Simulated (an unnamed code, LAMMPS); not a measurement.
**A ladder of settings on free surface of ionic liquid triethylsulfonium formate with water at 440 K (81 atoms)**

One fixed geometry of free surface of ionic liquid triethylsulfonium formate with water at 440 K (81 atoms) is solved on a ladder of settings. A setting counts as converged where the r.m.s. difference of forces stays under 1 % of the r.m.s. force.

Program: the unnamed code. Level of theory: Kohn-Sham DFT, PBE+D3(BJ), PAW (set soft_2), plane waves. Results are calculated unless marked as measured.

Most raw output is cut from this account.

## 1. Starting point

The cell holds 81 atoms: 21 C, 3 S, 50 H and 7 O. Cell: a = 8.824 Å, b = 8.824 Å, c = 21.677 Å, α = 90.0°, β = 90.0°, γ = 90.0°. 3 triethylsulfonium, 3 formate, 1 H2O placed at random, at 0.933 g/cm³, as a film with 10 Å of vacuum; overlaps pushed apart, then 10 ps at 490 K with MMFF94 bonds, angles, torsions, charges and radii (Halgren, J. Comput. Chem. 17, 490 (1996)) in harmonic and 12-6 forms; SPC/E water (Berendsen, Grigera and Straatsma, J. Phys. Chem. 91, 6269 (1987)); charges of ions scaled by 0.8. Snapshot after 30 ps at 440 K and fixed volume. Vacuum lies along c.

What the set-up can't give: The network of contacts between molecules at the start is that of the classical potential that made the cell, and needn't be the one that DFT or experiment would give. Only the Γ point is sampled in the main run, in a cell whose shortest periodic width is 9 Å.

## 2. How the cell was made

A classical potential supplies the starting structure, since it reaches far longer times than DFT.

This step: classical MD, MMFF94 bonds, angles, torsions, charges and radii (Halgren, J. Comput. Chem. 17, 490 (1996)) in harmonic and 12-6 forms; SPC/E water (Berendsen, Grigera and Straatsma, J. Phys. Chem. 91, 6269 (1987)); charges of ions scaled by 0.8 (LAMMPS 22 Jul 2025 - Update 4).

Contents of in.lmp:

```
# free surface of ionic liquid triethylsulfonium formate with water
units real
atom_style full
boundary p p p
bond_style harmonic
angle_style harmonic
dihedral_style opls
improper_style harmonic
special_bonds lj 0 0 0.5 coul 0 0 0.75
read_data data.lmp
neigh_modify delay 0 every 1 check yes one 4000
comm_modify cutoff 12.0
timestep 0.5
thermo_style custom step time temp pe press density
thermo_modify norm yes
# push overlapping molecules apart
pair_style soft 2.6
pair_coeff * * 0.0
variable a equal ramp(1,60)
fix ad all adapt 1 pair soft a * * v_a
velocity all create 490 229674 mom yes dist gaussian
fix lim all nve/limit 0.03
fix lan all langevin 490 490 50 229675 zero yes
thermo 1000
run 3000 post no
unfix ad
pair_style lj/cut/coul/long 7.9
pair_modify mix arithmetic
pair_coeff 1 1 0.0678 3.3680   # C
pair_coeff 2 2 0.2681 3.6400   # S
pair_coeff 3 3 0.0216 2.5400   # H
pair_coeff 4 4 0.0763 3.0960   # O
pair_coeff 5 5 0.0678 3.4070   # C
pair_coeff 6 6 0.1553 3.1660   # O
# [... 20 lines left out ...]
compute msd all msd com yes
thermo 7500
fix md all nvt temp 440 440 100
run 30000 post no
print "== T440: mean square displacement over the hold $(c_msd[4]:%.2f) A^2"
unfix md
uncompute msd
write_dump all custom T440.dump id type xs ys zs modify sort id
```

The run is started by

```bash
> lmp -in in.lmp -log none -nocite
```

The input also reads data.lmp (atoms, bonds and types; not printed here).

## 3. Plane-wave single point

This run is the reference for what follows, at a cutoff of 420 eV.

Contents of input.yaml:

```yaml
crystal:
  lattice:
    - [8.82358, 0.0, 0.0]
    - [0.0, 8.82358, 0.0]
    - [0.0, 0.0, 21.67701]
  atoms:
    - { symbol: C, position: [0.81628, 0.3204, 0.2767] }
    - { symbol: C, position: [0.87872, 0.15552, 0.27204] }
    - { symbol: S, position: [0.78304, 0.03546, 0.32718] }
    - { symbol: C, position: [0.60864, 0.04319, 0.27979] }
    - { symbol: C, position: [0.48856, 0.95495, 0.32061] }
    - { symbol: C, position: [0.85253, 0.83761, 0.29985] }
    - { symbol: C, position: [0.84163, 0.71838, 0.34979] }
    - { symbol: H, position: [0.9141, 0.4042, 0.26404] }
[... 69 atom lines left out ...]
    - { symbol: H, position: [0.10896, 0.18459, 0.86586] }
    - { symbol: O, position: [0.63458, 0.6284, 0.16575] }
    - { symbol: H, position: [0.69648, 0.68059, 0.13347] }
    - { symbol: H, position: [0.52447, 0.64541, 0.1573] }
kpoints:
  mp_grid: { grid: [1, 1, 1] }
hamiltonian:
  xc: pbe
  dispersion: d3bj
scf:
  occupations: { method: fermi_dirac, width: 0.025 }
output:
  forces: true
  populations: intrinsic
  dos:
    method: { smearing: { sigma: 0.1 } }
    de: 0.1
    projected: { site_lists: { C: [C], H: [H], O: [O], S: [S] } }
  eigenvalues: true
  bader: true
  write_density: true
  write_potential: true
  volumetric_format: npy
```

The run is started by

```bash
> dft run input.yaml --threads 8 --pin off --max-ram 15872MiB --backend cpu --events-out ev --progress --plain --runs-dir out
```

Wall time 2.3 min (8 threads of Arm Neoverse V2, shared host); peak memory 1.5 GiB.

The program notes that the exchange-correlation potential is rough where the density is thin.

Numbers from this run:

| Quantity | Value |
| --- | --- |
| free energy | -12744.6372 eV |
| free energy per atom | -157.3412 eV/atom |
| SCF cycles | 11 |
| r.m.s. force component | 1.034 eV/Å |
| longest force | 4.197 eV/Å |
| Fermi energy | -0.7738 eV |
| gap (highest filled to lowest empty level) | 1.414 eV |

The r.m.s. force component of 1.0 eV/Å sets the scale for the differences below.

## 4. K-mesh 2×2×1

A denser mesh tests the sampling of the Brillouin zone.

input.yaml, the sections that differ from step 3:

```yaml
kpoints:
  mp_grid: { grid: [2, 2, 1] }
output:
  forces: true
  populations: true
  dos:
    method: { smearing: { sigma: 0.1 } }
    de: 0.1
    projected: { site_lists: { C: [C], H: [H], O: [O], S: [S] } }
  eigenvalues: true
# crystal, hamiltonian, scf: as in step 3
```

Wall time 19 s (8 threads); peak memory 5.5 GiB.

Forces differ from the reference by 24 meV/Å r.m.s., 2.3 % of their size, over a tolerance of 1 %; the energy by -2.0 meV/atom and the gap by -0.049 eV. This is the tighter run, so the reference isn't converged in this setting (nor is this run shown to be).

## 5. Functional HSE06+D3(BJ)

HSE06 mixes in a quarter of exact exchange at short range, which counters self-interaction, at a higher cost. Besides, the parameters of the dispersion term change with the functional.

This step: Kohn-Sham DFT, HSE06+D3(BJ), PAW (set soft_2), plane waves (unnamed code).

input.yaml, the sections that differ from step 4:

```yaml
kpoints:
  mp_grid: { grid: [1, 1, 1] }
hamiltonian:
  xc: hse06
  dispersion: d3bj
output:
  forces: true
  populations: true
  dos:
    method: { smearing: { sigma: 0.15 } }
    de: 0.1
    projected: { site_lists: { C: [C], H: [H], O: [O], S: [S] } }
  eigenvalues: true
# crystal, scf: as in step 4
```

Run time: 50 s. Hardware: 8 threads; peak memory 2.7 GiB.

Forces differ from the reference by 233 meV/Å r.m.s., 23 % of their size; the gap by +1.7 eV.

Numbers from this run:

* free energy: -12745.8247 eV
* free energy per atom: -157.3559 eV/atom
* SCF cycles: 22
* r.m.s. force component: 1.092 eV/Å
* longest force: 4.582 eV/Å
* Fermi energy: -1.004 eV
* gap (highest filled to lowest empty level): 3.097 eV
* spilling of the projection: 0.01566

Length of the force by element and coordination:

```csv
element,coordination,atoms,mean length of the force (eV/Å),spread,least,most
C,all,21,2.34,0.888,0.756,4.28
C,3,3,2.57,0.443,2.03,3.12
C,4,18,2.30,0.936,0.756,4.28
H,all,50,1.16,0.558,0.397,3.52
O,all,7,2.15,1.21,0.644,4.58
O,1,6,2.40,1.13,1.00,4.58
O,2,1,0.644,0,0.644,0.644
S,all,3,3.28,0.531,2.54,3.75
```

Löwdin charges by element and coordination (they lack the spilled electrons, 0.038 e an atom on average):

| element | coordination | atoms | mean charge (e) | spread | least | most |
| --- | --- | --- | --- | --- | --- | --- |
| C | all | 21 | -0.265 | 0.312 | -0.485 | 0.511 |
| C | 3 | 3 | 0.483 | 0.0203 | 0.463 | 0.511 |
| C | 4 | 18 | -0.389 | 0.0679 | -0.485 | -0.286 |
| H | all | 50 | 0.214 | 0.0599 | 0.0074 | 0.387 |
| O | all | 7 | -0.618 | 0.0988 | -0.837 | -0.520 |
| O | 1 | 6 | -0.581 | 0.0451 | -0.644 | -0.520 |
| O | 2 | 1 | -0.837 | 0 | -0.837 | -0.837 |
| S | all | 3 | 0.743 | 0.0475 | 0.699 | 0.809 |

Density of states as counts of states in windows of 1 eV (from the Fermi level), total and the larger projections:

```csv
from (eV),to (eV),total,C p,H s,O p,S p
-10,-9,13.4,8.6,3.2,0.1,1.0
-9,-8,15.1,8.7,3.6,1.4,0.7
-8,-7,25.4,13.6,6.4,3.0,1.2
-7,-6,29.3,12.7,7.0,5.1,3.2
-6,-5,12.6,5.9,2.1,2.8,1.4
-5,-4,1.1,0.0,0.0,0.9,0.0
-4,-3,1.0,0.0,0.0,0.9,0.0
-3,-2,12.3,0.1,0.4,11.6,0.0
-2,-1,7.6,0.1,0.9,6.5,0.0
-1,1,0.0,0.0,0.0,0.0,0.0
1,2,7.6,2.2,0.5,0.0,2.7
2,3,8.4,1.5,1.4,0.0,1.6
3,4,12.7,1.8,3.1,0.1,0.4
4,5,26.5,3.7,5.2,0.6,0.5
```

Between -25 and -10 eV lie 76 more states.

The levels nearest the highest filled one (over half full), pooled over k-points and spins:

| level less the highest filled one (eV) | occupation |
| --- | --- |
| -0.591 | 2 |
| -0.563 | 2 |
| -0.468 | 2 |
| -0.403 | 2 |
| -0.208 | 2 |
| 0 | 2 |
| 3.10 | 0 |
| 3.18 | 0 |
| 3.31 | 0 |
| 3.43 | 0 |
| 3.68 | 0 |
| 3.83 | 0 |

## 6. Cutoff 300 eV

The basis is cut, and this run measures the price in accuracy. It goes from 420 to 300 eV.

This step: Kohn-Sham DFT, PBE+D3(BJ), PAW (set soft_2), plane waves (unnamed code).

input.yaml, the sections that differ from step 5:

```yaml
hamiltonian:
  xc: pbe
  dispersion: d3bj
output:
  forces: true
  populations: true
  dos:
    method: { smearing: { sigma: 0.1 } }
    de: 0.1
    projected: { site_lists: { C: [C], H: [H], O: [O], S: [S] } }
  eigenvalues: true
basis:
  ecutwfc: "300 eV"
# crystal, kpoints, scf: as in step 5
```

The job ended after 3.6 s (8 threads; peak memory 0.93 GiB; 25 s of CPU time).

The program notes that the cutoff lies under the one recommended for these potentials.

Forces differ from the reference by 74 meV/Å r.m.s., 7.2 % of their size, far over a tolerance of 1 %; the energy by +94 meV/atom. The setting is coarser than the default on purpose.

## 7. JTH PAW set (1380 eV)

Another set of potentials is tried, to see how much of the result hangs on them. Both sets freeze the same number of core electrons. Besides, the cutoff goes from 420 to 1380 eV.

This step: Kohn-Sham DFT, PBE+D3(BJ), PAW (jth set), plane waves (unnamed code).

input.yaml, the sections that differ from step 6:

```yaml
hamiltonian:
  xc: pbe
  dispersion: d3bj
  pseudopotentials: { kind: paw, source: jth }
output:
  forces: true
  populations: true
  dos:
    method: { smearing: { sigma: 0.15 } }
    de: 0.1
    projected: { site_lists: { C: [C], H: [H], O: [O], S: [S] } }
  eigenvalues: true
# crystal, kpoints, scf: as in step 6
# basis: removed
```

The job ended after 47 s (8 threads; peak memory 12 GiB; 6 min of CPU time).

Notices of the run: radial quadrature taken.

Keys that differ from the reference: hamiltonian.pseudopotentials.kind = "paw" and hamiltonian.pseudopotentials.source = "jth".

Forces differ from the reference by 13 meV/Å r.m.s., 1.3 % of their size.

## 8. The ladder side by side

Each row is set against the plane-wave reference (Kohn-Sham DFT, PBE+D3(BJ), PAW (set soft_2), plane waves; r.m.s. force component 1.03 eV/Å). Energies are set beside the reference only for runs with its functional, potentials and electron count. Times are for 8 threads of Arm Neoverse V2, shared host. The reference's time includes Bader charges and grids, which some other runs skip.

| run | Δ force, r.m.s. (meV/Å) | share of r.m.s. force (%) | Δ energy (meV/atom) | Δ gap (eV) | cycles | time | host memory (GiB) |
| --- | --- | --- | --- | --- | --- | --- | --- |
| reference | - | - | - | - | 11 | 2.3 min | 1.5 |
| k-mesh 2×2×1 | 23.9 | 2.31 | -1.99 | -0.0488 | 11 | 19 s | 5.5 |
| functional HSE06+D3(BJ) | 233 | 22.5 | - | 1.68 | 22 | 50 s | 2.7 |
| cutoff 300 eV | 74.3 | 7.19 | 94.4 | 0.0049 | 10 | 3.6 s | 0.93 |
| JTH PAW set (1380 eV) | 13.4 | 1.30 | - | 0.0021 | 12 | 47 s | 12 |

## 9. The reference in detail

With the settings judged, the reference run is read for its physics.

Neighbours are counted within 1.34 Å (H-C), 1.21 Å (H-O), 1.85 Å (C-C), 1.73 Å (C-O), 2.21 Å (C-S).

Length of the force by element and coordination:

```csv
element,coordination,atoms,mean length of the force (eV/Å),spread,least,most
C,all,21,2.26,0.878,0.697,4.20
C,3,3,2.62,0.496,1.93,3.09
C,4,18,2.21,0.913,0.697,4.20
H,all,50,1.13,0.582,0.346,3.72
O,all,7,1.88,1.01,0.780,3.54
O,1,6,2.02,1.03,0.780,3.54
O,2,1,1.05,0,1.05,1.05
S,all,3,2.74,0.509,2.03,3.20
```

Intrinsic-atomic-orbital charges by element and coordination:

```
element  coordination  atoms  mean charge (e)  spread    least    most
      C           all     21           -0.350   0.304   -0.581   0.406
      C             3      3            0.375  0.0226    0.351   0.406
      C             4     18           -0.471  0.0727   -0.581  -0.364
      H           all     50            0.198  0.0621  -0.0192   0.369
      O           all      7           -0.664   0.114   -0.923  -0.554
      O             1      6           -0.621   0.046   -0.680  -0.554
      O             2      1           -0.923       0   -0.923  -0.923
      S           all      3            0.703  0.0435    0.663   0.763
```

Bader charges by element and coordination:

```
element  coordination  atoms  mean Bader charge (e)  spread    least    most
      C           all     21                  0.168   0.587   -0.134    1.72
      C             3      3                   1.60  0.0952     1.49    1.72
      C             4     18                -0.0702  0.0534   -0.134  0.0408
      H           all     50                 0.0821   0.117  -0.0667   0.617
      O           all      7                  -1.23  0.0485    -1.28   -1.14
      O             1      6                  -1.22  0.0466    -1.28   -1.14
      O             2      1                  -1.28       0    -1.28   -1.28
      S           all      3                  0.318  0.0353    0.278   0.364
```

States in the cell by windows of 1 eV, zero at the Fermi level; the larger projections on atomic orbitals stand beside the total:

| from (eV) | to (eV) | total | C p | H s | O p | S p | C s |
| --- | --- | --- | --- | --- | --- | --- | --- |
| -14 | -13 | 5.8 | 1.1 | 1.8 | 0.0 | 0.4 | 2.3 |
| -13 | -12 | 10.2 | 2.2 | 3.1 | 0.0 | 0.6 | 3.4 |
| -12 | -11 | 2.0 | 0.4 | 0.6 | 0.0 | 0.1 | 0.7 |
| -11 | -10 | 0.9 | 0.6 | 0.2 | 0.0 | 0.1 | 0.0 |
| -10 | -9 | 16.0 | 8.7 | 3.4 | 0.7 | 1.9 | 0.6 |
| -9 | -8 | 17.4 | 9.8 | 3.9 | 0.9 | 0.9 | 0.8 |
| -8 | -7 | 19.2 | 11.6 | 4.6 | 1.1 | 1.1 | 0.1 |
| -7 | -6 | 25.9 | 13.3 | 7.1 | 2.5 | 1.8 | 0.1 |
| -6 | -5 | 29.9 | 12.3 | 6.6 | 6.6 | 2.8 | 0.1 |
| -5 | -4 | 6.7 | 3.3 | 0.8 | 1.9 | 0.5 | 0.0 |
| -4 | -3 | 1.6 | 0.0 | 0.1 | 1.3 | 0.0 | 0.0 |
| -3 | -2 | 2.5 | 0.0 | 0.0 | 2.4 | 0.0 | 0.0 |
| -2 | -1 | 14.2 | 0.1 | 0.7 | 13.1 | 0.0 | 0.0 |
| -1 | 0 | 3.7 | 0.0 | 0.5 | 3.0 | 0.0 | 0.0 |
| 0 | 1 | 6.8 | 2.1 | 0.4 | 0.0 | 2.5 | 0.8 |
| 1 | 2 | 7.2 | 1.7 | 0.9 | 0.0 | 1.9 | 0.8 |
| 2 | 3 | 9.6 | 1.6 | 2.6 | 0.1 | 0.4 | 0.8 |
| 3 | 4 | 23.2 | 4.0 | 5.2 | 0.8 | 0.6 | 1.7 |
| 4 | 5 | 30.9 | 5.0 | 6.0 | 1.4 | 0.3 | 1.5 |

Between -22 and -14 eV lie 38 more states.

The levels nearest the highest filled one (over half full), pooled over k-points and spins:

```
level less the highest filled one (eV)  occupation
                                -0.654           2
                                -0.567           2
                                -0.421           2
                                -0.296           2
                                -0.237           2
                                     0           2
                                  1.41           0
                                  1.55           0
                                  1.63           0
                                  1.76           0
                                  2.04           0
                                  2.17           0
```

Planar average of the electrostatic potential energy along the normal, with the Fermi level as zero, after a running mean with a triangular window 4 Å wide at its base:

| height (Å) | potential energy (eV) |
| --- | --- |
| 0.0 | -0.43 |
| 0.6 | -0.64 |
| 1.3 | -0.74 |
| 1.9 | -0.48 |
| 2.5 | 0.01 |
| 3.0 | 0.49 |
| 3.8 | 0.73 |
| 4.3 | 0.63 |
| 4.9 | 0.26 |
| 5.5 | -0.30 |
| 6.2 | -0.90 |
| 6.8 | -0.92 |
| 7.4 | -0.44 |
| 7.9 | 0.44 |
| 8.7 | 1.53 |
| 9.2 | 2.14 |
| 9.8 | 2.50 |
| 10.4 | 2.66 |
| 11.1 | 2.77 |
| 11.7 | 2.84 |
| 12.3 | 2.92 |
| 12.9 | 2.99 |
| 13.6 | 3.08 |
| 14.2 | 3.15 |
| 14.7 | 3.19 |
| 15.3 | 3.19 |
| 16.0 | 3.02 |
| 16.6 | 2.68 |
| 17.2 | 2.13 |
| 17.8 | 1.47 |
| 18.5 | 0.54 |
| 19.1 | -0.07 |
| 19.7 | -0.46 |
| 20.2 | -0.54 |
| 21.0 | -0.40 |
| 21.5 | -0.40 |

Electrostatic potential energy in the ca plane at fractional y = 0.628, with atoms of H and S and C and O within 0.2 Å of it. With pseudopotentials it is smooth inside the atoms' cores, unlike the true potential.

Values in eV, 13 rows by 16 columns, each cell a mean:
```
 2.8  3.0  3.3  3.6  3.9  3.5  1.7 -2.9  0.8  1.7  1.9  2.0  2.2  2.3  2.4  2.6
 3.4  3.8  3.7  3.9  3.9  3.0  0.9 -4.7 -1.0  1.6  1.8  2.0  2.1  2.3  2.4  2.5
 3.7  4.6  3.6  3.7  4.5  3.4  1.6 -3.0 -0.6  1.6  1.9  2.0  2.1  2.2  2.3  2.4
 3.6  4.6  1.1 -1.8  3.9  4.1  2.3 -1.4 -0.1  1.7  1.9  2.0  2.1  2.2  2.3  2.2
 3.1  4.3  2.1 -4.8  0.7  4.5  2.7  1.0  1.1  1.8  1.9  2.0  2.1  2.2  2.2  2.0
 2.3  3.6  3.1 -4.5  2.2  4.5  3.0  2.0  1.8  1.9  2.0  2.0  2.1  2.1  2.1  1.8
 1.5  2.9  2.8 -2.9  3.8  4.5  3.3  2.5  2.1  2.0  2.0  2.0  2.1  2.1  2.0  1.4
 1.2  2.6  3.7  2.8  4.7  4.7  3.8  2.9  2.3  2.1  2.1  2.1  2.1  2.1  2.0  1.5
 1.1  2.5  4.0  2.9  4.0  4.9  4.5  3.2  2.5  2.2  2.1  2.1  2.1  2.1  2.1  1.9
 1.2  2.4  3.6  3.0  2.3  3.4  4.8  3.5  2.6  2.2  2.1  2.1  2.1  2.2  2.2  2.1
 1.5  2.4  3.1  2.9  1.3 -3.3  4.7  3.5  2.5  2.2  2.1  2.1  2.2  2.2  2.3  2.3
 1.9  2.5  2.9  3.4  4.0  2.1  4.5  3.1  2.3  2.1  2.0  2.1  2.2  2.3  2.4  2.5
 2.4  2.6  3.0  3.6  4.5  4.7  3.5  2.0  1.9  1.9  1.9  2.0  2.2  2.3  2.4  2.6
```
Columns run along c (16.0 Å, from fractional 0.00 to 0.74 of the cell; values clipped at the 3rd and 97th percentile), rows up along a (8.8 Å). Atoms in or near the plane, at fractional coordinates: H at (0.34, 0.90), O at (0.17, 0.63), H at (0.16, 0.52).

(Continued in part 2 of 2.)

[Logs are printed without paths, hosts, clocks, repeated set-up lines and the standing remarks that a program may print on its own settings, such as how far it seeks lower states.]

[Hosts, paths, dates, database ids (printed as entryN), source tags and the programs' standing remarks are cut or masked in the printed files.]

[The MMFF94 radii named for the starting cell were scaled by 0.96; in molecules described by MMFF94, hydrogen bound to N, O or S took a small fixed 12-6 site in their place.]
